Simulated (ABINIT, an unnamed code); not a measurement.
# A GW chain in ABINIT: MgO (P6_3/mmc), part 2 of 3

Wanted: ground state, empty states, screening and self-energy for MgO (P6_3/mmc).

ABINIT 10.8.3; LDA and many-body steps on it, plane waves. Known limits of the many-body steps: not at the basis limit; coarse k mesh.

So far. Step 2 (Ground state): The gap is direct, at Γ.

### Step 3. Bands along the symmetry lines

Level of this step: DFT, LDA, plane waves, norm-conserving pseudopotentials (ABINIT).

Levels along a band path, at the cheap level, show where the edges lie and whether the meshes to come will hold them.

run.abi reads:

```
acell 3*1.0 Angstrom
rprim 
  3.486377862706 0.000000000024 0.000000000000
  -1.743188931373 3.019291796283 0.000000000000
  0.000000000000 0.000000000000 4.178041220000
ntypat 2
znucl 12 8
natom 4
typat 1 1 2 2
xred 
  0.666666666667 0.333333333333 0.750000000000
  0.333333333333 0.666666666667 0.250000000000
  0.666666666667 0.333333333333 0.250000000000
  0.333333333333 0.666666666667 0.750000000000
pp_dirpath "pseudos"
pseudos "Mg.upf, O.upf"
ecut 38
iscf -2
irdden 1
kptopt 0
nkpt 75
kpt 
  0.00000000 0.00000000 0.00000000
  0.06250000 0.00000000 0.00000000
  0.12500000 0.00000000 0.00000000
  0.18750000 0.00000000 0.00000000
  0.25000000 0.00000000 0.00000000
  0.31250000 0.00000000 0.00000000
  0.37500000 0.00000000 0.00000000
  0.43750000 0.00000000 0.00000000
  0.50000000 0.00000000 0.00000000
  0.47916667 0.04166667 0.00000000
  0.45833333 0.08333333 0.00000000
  0.43750000 0.12500000 0.00000000
  0.41666666 0.16666666 0.00000000
  0.39583333 0.20833333 0.00000000
  0.37500000 0.25000000 0.00000000
  0.35416666 0.29166666 0.00000000
  0.33333333 0.33333333 0.00000000
  0.29166666 0.29166666 0.00000000
  0.25000000 0.25000000 0.00000000
  0.20833333 0.20833333 0.00000000
  0.16666666 0.16666666 0.00000000
  0.12500000 0.12500000 0.00000000
  0.08333333 0.08333333 0.00000000
  0.04166667 0.04166667 0.00000000
  0.00000000 0.00000000 0.00000000
  0.00000000 0.00000000 0.06250000
  0.00000000 0.00000000 0.12500000
  0.00000000 0.00000000 0.18750000
  0.00000000 0.00000000 0.25000000
  0.00000000 0.00000000 0.31250000
  0.00000000 0.00000000 0.37500000
  0.00000000 0.00000000 0.43750000
  0.00000000 0.00000000 0.50000000
  0.06250000 0.00000000 0.50000000
  0.12500000 0.00000000 0.50000000
  0.18750000 0.00000000 0.50000000
  0.25000000 0.00000000 0.50000000
  0.31250000 0.00000000 0.50000000
  0.37500000 0.00000000 0.50000000
  0.43750000 0.00000000 0.50000000
  0.50000000 0.00000000 0.50000000
  0.47916667 0.04166667 0.50000000
  0.45833333 0.08333333 0.50000000
  0.43750000 0.12500000 0.50000000
  0.41666666 0.16666666 0.50000000
  0.39583333 0.20833333 0.50000000
  0.37500000 0.25000000 0.50000000
  0.35416666 0.29166666 0.50000000
  0.33333333 0.33333333 0.50000000
  0.29166666 0.29166666 0.50000000
  0.25000000 0.25000000 0.50000000
  0.20833333 0.20833333 0.50000000
  0.16666666 0.16666666 0.50000000
  0.12500000 0.12500000 0.50000000
  0.08333333 0.08333333 0.50000000
  0.04166667 0.04166667 0.50000000
  0.00000000 0.00000000 0.50000000
  0.50000000 0.00000000 0.50000000
  0.50000000 0.00000000 0.43750000
  0.50000000 0.00000000 0.37500000
  0.50000000 0.00000000 0.31250000
  0.50000000 0.00000000 0.25000000
  0.50000000 0.00000000 0.18750000
  0.50000000 0.00000000 0.12500000
  0.50000000 0.00000000 0.06250000
  0.50000000 -0.00000000 0.00000000
  0.33333333 0.33333333 0.50000000
  0.33333333 0.33333333 0.43750000
  0.33333333 0.33333333 0.37500000
  0.33333333 0.33333333 0.31250000
  0.33333333 0.33333333 0.25000000
  0.33333333 0.33333333 0.18750000
  0.33333333 0.33333333 0.12500000
  0.33333333 0.33333333 0.06250000
  0.33333333 0.33333333 0.00000000
istwfk *1
nband 23
nbdbuf 2
tolwfr 1e-08
nstep 40
prtwf 0
prtvol 0
indata_prefix "in"
outdata_prefix "out"
tmpdata_prefix "tmp"
```

On the command line:

```console
$ OMP_NUM_THREADS=1 mpirun -n 4 abinit run.abi > log
```

Numbers of over 12 decimals in the logs are rounded to 6 here.

What it wrote:

```text
.Version 10.8.3 of ABINIT. v10.8.2 released Aug 2026.

 Symmetries : space group P6_3/m m c (#194); Bravais hP (primitive hexag.)
[... echo of the input left out ...]
== DATASET  1 ==================================================================
-   mpi_nproc: 4, omp_nthreads: 1 (-1 if OMP is not activated)

--- !DatasetInfo
iteration_state: {dtset: 1, }
dimensions: {natom: 4, nkpt: 75, mband: 23, nsppol: 1, nspinor: 1, nspden: 1, mpw: 3346, }
cutoff_energies: {ecut:  38.0, pawecutdg:  -1.0, }
electrons: {nelect:   3.20000000E+01, charge:   0.00000000E+00, occopt:   1.00000000E+00, tsmear:   1.00000000E-02, }

 Real(R)+Recip(G) space primitive vectors, cartesian coordinates (Bohr,Bohr^-1):
 R(1)=  6.5882993  0.0000000  0.0000000  G(1)=  0.1517842  0.0876327  0.0000000
 R(2)= -3.2941497  5.7056346  0.0000000  G(2)=  0.0000000  0.1752653  0.0000000
 R(3)=  0.0000000  0.0000000  7.8953536  G(3)=  0.0000000  0.0000000  0.1266568
 Unit cell volume ucvol=  2.9678973E+02 bohr^3
 Angles (23,13,12)=  9.00000000E+01  9.00000000E+01  1.20000000E+02 degrees

 getcut: wavevector=  0.0000  0.0000  0.0000  ngfft=  40  40  45
         ecut(hartree)=     38.000   => boxcut(ratio)=   2.00828

--- Pseudopotential description ------------------------------------------------
- Mg Generated using ONCVPSP code by D. R. Hamann
- 12.00000  10.00000  180309                  znucl, zion, pspdat
12 -1012 1 -1 1510                            pspcod,pspxc,lmax,lloc,mmax
     nproj     2     2     0
  pspatm : epsatm=    9.23542517
         --- l  ekb(1:nproj) -->
             0    2.239033   -0.828749
             1   -6.545315   -2.523783
 pspatm: atomic psp has been read  and splines computed

- O Generated using ONCVPSP code by D. R. Hamann
-  8.00000   6.00000  201201                  znucl, zion, pspdat
12 -1012 2 -1 926                             pspcod,pspxc,lmax,lloc,mmax
     nproj     2     2     1
  pspatm : epsatm=    6.27558587
         --- l  ekb(1:nproj) -->
             0    6.026028    0.816167
[...]
2   -1.033686
 pspatm: atomic psp has been read  and splines computed

--------------------------------------------------------------------------------

================================================================================
 prteigrs : about to open file out_EIG
 Non-SCF case, kpt    1 (  0.00000  0.00000  0.00000), residuals and eigenvalues=
  2.67E-09  2.63E-09  2.01E-09  2.57E-09  8.29E-09  3.53E-09  6.70E-09  5.59E-09
  8.53E-09  6.82E-09  2.43E-09  1.40E-09  2.44E-09  3.65E-09  5.98E-09  4.47E-09
  4.26E-09  5.24E-09  9.12E-09  3.67E-09  5.46E-09  1.48E-05  4.55E-05
 -2.5197E+00 -2.5192E+00 -1.3246E+00 -1.3239E+00 -1.3239E+00 -1.3228E+00
 -1.3228E+00 -1.3217E+00 -5.0254E-01 -4.4847E-01 -2.7259E-02  4.3499E-02
  4.3499E-02  7.8007E-02  7.8007E-02  1.0731E-01  2.3102E-01  4.4784E-01
[...]
4.9902E-01  4.9902E-01  6.0155E-01  6.1778E-01  6.1778E-01
 Non-SCF case, kpt   75 (  0.33333  0.33333  0.00000), residuals and eigenvalues=
[...]
-1.3231E+00 -1.3229E+00 -4.6504E-01 -4.6504E-01 -2.7341E-02  2.6307E-02
  2.6307E-02  4.0203E-02  4.0203E-02  7.4633E-02  3.7030E-01  4.3417E-01
  4.9881E-01  4.9881E-01  5.9862E-01  6.2130E-01  6.2133E-01

--- !ResultsGS
iteration_state: {dtset: 1, }
comment   : Summary of ground state results
lattice_vectors:
- [  6.5882993,   0.0000000,   0.0000000, ]
- [ -3.2941497,   5.7056346,   0.0000000, ]
- [  0.0000000,   0.0000000,   7.8953536, ]
lattice_lengths: [   6.58830,    6.58830,    7.89535, ]
lattice_angles: [ 90.000,  90.000, 120.000, ] # degrees, (23, 13, 12)
lattice_volume:   2.9678973E+02
convergence: {deltae:  0.000E+00, res2:  0.000E+00, residm:  9.948E-09, diffor:  0.000E+00, }
etotal    :  -1.51822494E+02
entropy   :   0.00000000E+00
fermie    :   1.07305311E-01
cartesian_stress_tensor: null
pressure_GPa: null
xred      :
- [  6.6667E-01,   3.3333E-01,   7.5000E-01, Mg]
- [  3.3333E-01,   6.6667E-01,   2.5000E-01, Mg]
- [  6.6667E-01,   3.3333E-01,   2.5000E-01,  O]
- [  3.3333E-01,   6.6667E-01,   7.5000E-01,  O]
cartesian_forces: null
force_length_stats: {min: null, max: null, mean: null, }

 Integrated electronic density in atomic spheres:
 ------------------------------------------------
 Atom  Sphere_radius  Integrated_density
[...]
================================================================================

 ----iterations are completed or convergence reached----

 Mean square residual over all n,k,spin=   42.923E-10; max=  99.479E-10
 reduced coordinates (array xred) for    4 atoms
[...]
0.666666666667      0.333333333333      0.250000000000
       0.333333333333      0.666666666667      0.750000000000

 cartesian coordinates (angstrom) at end:
    1      1.743189     1.006431     3.133531
    2     -1.333e-11     2.012861     1.044510
    3      1.743189     1.006431     1.044510
    4     -1.333e-11     2.012861     3.133531
 length scales=  1.889726125908  1.889726125908  1.889726125908 bohr
              =  1.000000000000  1.000000000000  1.000000000000 angstroms
 prteigrs : about to open file out_EIG
 Eigenvalues (hartree) for nkpt=  75  k points:
 kpt#   1, nband= 23, wtk=  1.00000, kpt=  0.0000  0.0000  0.0000 (reduced coord)
[...]
kpt#   2, nband= 23, wtk=  1.00000, kpt=  0.0625  0.0000  0.0000 (reduced coord)
[...]
kpt#   3, nband= 23, wtk=  1.00000, kpt=  0.1250  0.0000  0.0000 (reduced coord)
[...]
kpt#  74, nband= 23, wtk=  1.00000, kpt=  0.3333  0.3333  0.0625 (reduced coord)
[...]
0.37086    0.43366    0.49902    0.49902    0.60155    0.61778    0.61778
 kpt#  75, nband= 23, wtk=  1.00000, kpt=  0.3333  0.3333  0.0000 (reduced coord)
  -2.51941   -2.51941   -1.32446   -1.32387   -1.32387   -1.32307   -1.32307   -1.32286
  -0.46504   -0.46504   -0.02734    0.02631    0.02631    0.04020    0.04020    0.07463
   0.37030    0.43417    0.49881    0.49881    0.59862    0.62130    0.62133

== END DATASET(S) ==============================================================
================================================================================

 -outvars: echo values of variables after computation  --------
            nband          23
             nkpt          75
          spgroup         194
 [... the other variables as echoed above ...]

 Calculation completed.
```

Numbers from this step:

- gap: 3.366 eV
- k of the valence top: 0, 0, 0
- k of the conduction bottom: 0, 0, 0
- least direct gap: 3.366 eV

The gap is 3.366 eV, as in the run before at this level.

The electronic bands at the labelled points (eV, zero at the top of the highest filled band):

| point | band 13 | band 14 | band 15 | band 16 | band 17 | band 18 | band 19 | band 20 |
| --- | --- | --- | --- | --- | --- | --- | --- | --- |
| Γ | -1.74 | -0.80 | -0.80 | 0.00 | 3.37 | 9.27 | 12.07 | 12.31 |
| halfway | -2.09 | -1.62 | -0.61 | -0.48 | 5.31 | 9.96 | 10.91 | 10.93 |
| M | -2.35 | -1.98 | -1.31 | -0.52 | 6.85 | 8.95 | 9.73 | 11.87 |
| halfway | -2.24 | -2.00 | -1.43 | -0.72 | 7.01 | 9.27 | 9.49 | 11.63 |
| K | -2.20 | -1.83 | -1.83 | -0.89 | 7.16 | 8.89 | 10.65 | 10.65 |
| halfway | -2.38 | -1.54 | -0.69 | -0.63 | 5.74 | 9.96 | 10.49 | 11.04 |
| Γ | -1.74 | -0.80 | -0.80 | 0.00 | 3.37 | 9.27 | 12.07 | 12.31 |
| halfway | -1.61 | -0.99 | -0.94 | -0.94 | 4.44 | 8.29 | 12.19 | 12.19 |
| A | -1.29 | -1.29 | -1.29 | -1.29 | 6.36 | 6.36 | 12.67 | 12.67 |
| halfway | -1.42 | -1.42 | -0.93 | -0.93 | 6.84 | 6.84 | 12.00 | 12.00 |
| L | -1.54 | -1.54 | -0.82 | -0.82 | 7.18 | 7.18 | 11.78 | 11.78 |
| halfway | -2.08 | -2.08 | -0.52 | -0.52 | 7.56 | 7.56 | 11.31 | 11.31 |
| H | -2.50 | -2.50 | -0.37 | -0.37 | 8.01 | 8.01 | 10.72 | 10.72 |
| halfway | -1.65 | -1.65 | -0.76 | -0.76 | 7.01 | 7.01 | 11.85 | 11.85 |
| A | -1.29 | -1.29 | -1.29 | -1.29 | 6.36 | 6.36 | 12.67 | 12.67 |
| jump to L | -1.54 | -1.54 | -0.82 | -0.82 | 7.18 | 7.18 | 11.78 | 11.78 |
| halfway | -2.13 | -1.73 | -0.85 | -0.62 | 6.97 | 7.79 | 10.68 | 12.42 |
| M | -2.35 | -1.98 | -1.31 | -0.52 | 6.85 | 8.95 | 9.73 | 11.87 |
| jump to H | -2.50 | -2.50 | -0.37 | -0.37 | 8.01 | 8.01 | 10.72 | 10.72 |
| halfway | -3.17 | -1.43 | -0.85 | -0.85 | 7.39 | 8.65 | 10.71 | 10.71 |
| K | -2.20 | -1.83 | -1.83 | -0.89 | 7.16 | 8.89 | 10.65 | 10.65 |

The electronic bands as a text plot (rows in eV, shown from -8.0 to 9.4 only):

```
    9.0 |     +++++++++      ++                            +  +++
    8.3 |                      +             +           ++ ++
    7.6 |                       +         +++ ++++     ++   ++++
    6.8 |      ++++++++          +  ++++++        +++  +++++    +
    6.1 |    ++        +         +++                 ++
    5.4 |   +           +
    4.7 |  +             +     ++
    3.9 | +               +++ +
    3.2 |+                   +
    2.5 |
    1.8 |
    1.0 |
    0.3 |*
   -0.4 | *********    ********           *********    *******
   -1.1 |***  ********** *****************         ****** **  ***
   -1.8 |*************************     *****    ***    ***** *  *
   -2.6 |  ** ****** *****       ****       ****    ***  ****  **
   -3.3 |*********** ************    **      *   ***   **  ******
   -4.0 |           *                  ****** ***      ****
   -4.7 |
   -5.5 |
   -6.2 |
   -6.9 |
   -7.6 |
         Γ      M   K        Γ    A      L   H       A|L  M|H   K
```

### Step 4. Empty states on the mesh, 3×3×4 mesh, 95 bands

The sums over transitions need many empty states on a uniform mesh; this step solves for them.

run.abi reads:

```
acell 3*1.0 Angstrom
rprim 
  3.486377862706 0.000000000024 0.000000000000
  -1.743188931373 3.019291796283 0.000000000000
  0.000000000000 0.000000000000 4.178041220000
ntypat 2
znucl 12 8
natom 4
typat 1 1 2 2
xred 
  0.666666666667 0.333333333333 0.750000000000
  0.333333333333 0.666666666667 0.250000000000
  0.666666666667 0.333333333333 0.250000000000
  0.333333333333 0.666666666667 0.750000000000
pp_dirpath "pseudos"
pseudos "Mg.upf, O.upf"
ecut 38
ngkpt 3 3 4
nshiftk 1
shiftk 0 0 0
kptopt 1
chksymbreak 0
irdden 1
istwfk *1
nband 95
prtvol 0
optdriver 6
gwr_task "HDIAGO"
paral_kgb 0
occopt 1
indata_prefix "in"
outdata_prefix "out"
tmpdata_prefix "tmp"
```

What it wrote:

```text
[banner, memory and clock lines left out]
.Version 10.8.3 of ABINIT. v10.8.2 released Aug 2026.

 Symmetries : space group P6_3/m m c (#194); Bravais hP (primitive hexag.)
[... echo of the input left out ...]
== DATASET  1 ==================================================================
-   mpi_nproc: 4, omp_nthreads: 1 (-1 if OMP is not activated)

--- !DatasetInfo
iteration_state: {dtset: 1, }
dimensions: {natom: 4, nkpt: 9, mband: 95, nsppol: 1, nspinor: 1, nspden: 1, mpw: 3333, }
cutoff_energies: {ecut:  38.0, pawecutdg:  -1.0, }
electrons: {nelect:   3.20000000E+01, charge:   0.00000000E+00, occopt:   1.00000000E+00, tsmear:   1.00000000E-02, }

.Using double precision arithmetic; gwpc =  8

- Reading GS density from: in_DEN

--- Pseudopotential description ------------------------------------------------
- Mg Generated using ONCVPSP code by D. R. Hamann
- 12.00000  10.00000  180309                  znucl, zion, pspdat
12 -1012 1 -1 1510                            pspcod,pspxc,lmax,lloc,mmax
     nproj     2     2     0
  pspatm : epsatm=    9.23542517
         --- l  ekb(1:nproj) -->
             0    2.239033   -0.828749
             1   -6.545315   -2.523783
 pspatm: atomic psp has been read  and splines computed

- O Generated using ONCVPSP code by D. R. Hamann
-  8.00000   6.00000  201201                  znucl, zion, pspdat
12 -1012 2 -1 926                             pspcod,pspxc,lmax,lloc,mmax
     nproj     2     2     1
  pspatm : epsatm=    6.27558587
         --- l  ekb(1:nproj) -->
             0    6.026028    0.816167
             1   -4.798959   -1.172522
             2   -1.033686
 pspatm: atomic psp has been read  and splines computed

   9.92704707E+02                                ecore*ucvol(ha*bohr**3)

 Total charge density [el/Bohr^3]
)     Maximum=    3.3719E+00  at reduced coord.    0.7000    0.3750    0.7111
)     Minimum=    3.3875E-03  at reduced coord.    0.0000    0.0000    0.0000
   Integrated=    3.2000E+01

 === KS gaps after direct diagonalization ===
 Direct band gap semiconductor
 Fundamental gap:     3.366 (eV)
   VBM:     2.920 (eV) at k: [ 0.0000E+00,  0.0000E+00,  0.0000E+00]
   CBM:     6.286 (eV) at k: [ 0.0000E+00,  0.0000E+00,  0.0000E+00]
 Direct gap:         3.366 (eV) at k: [ 0.0000E+00,  0.0000E+00,  0.0000E+00]

== END DATASET(S) ==============================================================

 -outvars: echo values of variables after computation  --------
           etotal      0.0000000000E+00
            nband          95
             nkpt           9
          spgroup         194
 [... the other variables as echoed above ...]

 Calculation completed.
```

Numbers from this step:

```yaml
gap: 3.366 eV
k_of_the_valence_top: 0, 0, 0
k_of_the_conduction_bottom: 0, 0, 0
least_direct_gap: 3.366 eV
k_points_computed: 9
lowest_point_of_the_top_converged_band_above_the_valence_top: 69.3419 eV
```

On this mesh the gap is 3.366 eV.

### Step 5. Screening, 3×3×4 mesh, 87 bands, screening to 176.9 eV

The RPA dielectric matrix is built and inverted for each q.

This step: RPA screening on LDA, plane waves, norm-conserving pseudopotentials.

run.abi, as its differences from that of step 4:

```diff
@@ -22,10 +22,11 @@
 chksymbreak 0
-irdden 1
 istwfk *1
-nband 95
-prtvol 0
-optdriver 6
-gwr_task "HDIAGO"
-paral_kgb 0
 occopt 1
+irdwfk 1
+optdriver 3
+nband 87
+ecuteps 6.5
+inclvkb 2
+awtr 1
+symchi 1
 indata_prefix "in"
```

What it wrote:

```text
.Version 10.8.3 of ABINIT. v10.8.2 released Aug 2026.

 Symmetries : space group P6_3/m m c (#194); Bravais hP (primitive hexag.)
[... echo of the input left out ...]
== DATASET  1 ==================================================================
-   mpi_nproc: 4, omp_nthreads: 1 (-1 if OMP is not activated)

--- !DatasetInfo
iteration_state: {dtset: 1, }
dimensions: {natom: 4, nkpt: 9, mband: 87, nsppol: 1, nspinor: 1, nspden: 1, mpw: 3333, }
cutoff_energies: {ecut:  38.0, pawecutdg:  -1.0, }
electrons: {nelect:   3.20000000E+01, charge:   0.00000000E+00, occopt:   1.00000000E+00, tsmear:   1.00000000E-02, }

 SCREENING: Calculation of the susceptibility and dielectric matrices

 Based on a program developped by R.W. Godby, V. Olevano, G. Onida, and L. Reining.
 Incorporated in ABINIT by V. Olevano, G.-M. Rignanese, and M. Torrent.
.Using double precision arithmetic ; gwpc =  8

[... cell and pseudopotentials left out ...]
--------------------------------------------------------------------------------

 ==== K-mesh for the wavefunctions ====
 Number of points in the irreducible wedge :     9
[... list of points left out ...]
 Together with 24 symmetry operations and time-reversal symmetry
 yields    36 points in the full Brillouin Zone.

 ==== Q-mesh for the screening function ====
 Number of points in the irreducible wedge :     9
[... list of points left out ...]
 Together with 24 symmetry operations and time-reversal symmetry
 yields    36 points in the full Brillouin Zone.

 setmesh: FFT mesh size selected  =    24x   24x   32
          total number of points  =        18432

 vcoul_init : cutoff-mode = AUXILIARY_FUNCTION
 q-points for optical limit:   1
     1)      0.000010    0.000020    0.000030

- screening: taking advantage of time-reversal symmetry
- Maximum band index for partially occupied states nbvw = 16
- Remaining bands to be divided among processors   nbcw = 71
- Number of bands treated by each node ~17

 Number of electrons calculated from density =   32.0000; Expected =   32.0000
 average of density, n =  0.107820
 r_s =    1.3034
 omega_plasma =   31.6742 [eV]

 calculating chi0 at frequencies [eV] :
  1    0.000000E+00    0.000000E+00
  2    0.000000E+00    3.167424E+01

--------------------------------------------------------------------------------
  q-point number  1        q = ( 0.000000, 0.000000, 0.000000) [r.l.u.]
--------------------------------------------------------------------------------
[... chi0 elements left out ...]
 For q-point:  0.000010 0.000020 0.000030
  dielectric constant =   2.9875
  dielectric constant without local fields =   3.2265

  Average fulfillment of the sum rule on Im[epsilon] for q-point    1 :     48.58  [%]
[... wings left out ...]
  q-point number  2        q = ( 0.333333, 0.000000, 0.000000) [r.l.u.]
--------------------------------------------------------------------------------
[... chi0 elements left out ...]
  Average fulfillment of the sum rule on Im[epsilon] for q-point    2 :     56.08  [%]

 [... 7 further q-points ...]
```

This step gave:

```
ε∞ with local fields, on this mesh, along the program's q direction : 2.987
the same without local fields                                       : 3.227
plasma frequency                                                    : 31.67 eV
plane waves in the screening matrix                                 : 225
```

Local fields lower ε∞ by 7 %. On a Γ-centred mesh this coarse the value itself is usually too large, while a short band sum pulls it down.

[end of part 2 of 3]

[Paths, hosts, dates, memory and timing lines, banners, echoed tables and standing remarks are left out of the program output.]

[Logs are printed without paths, hosts, clocks, repeated set-up lines and the standing remarks that a program may print on its own settings, such as how far it seeks lower states.]

[Runs of the session that timed out or met a known fault of the program may be left out.]

[Hosts, paths, dates, database ids (printed as entryN), source tags and the programs' standing remarks are cut or masked in the printed files.]

[G0W0 gaps are taken among the corrected bands and points alone; a level outside them can change the order at an edge.]

[Where the unnamed code stands beside ABINIT at settings called matched, ABINIT's density can come from a denser mesh and the files from another edition; pairs whose starting gaps differed by over 0.03 eV were left out, so agreement reads better than it is.]
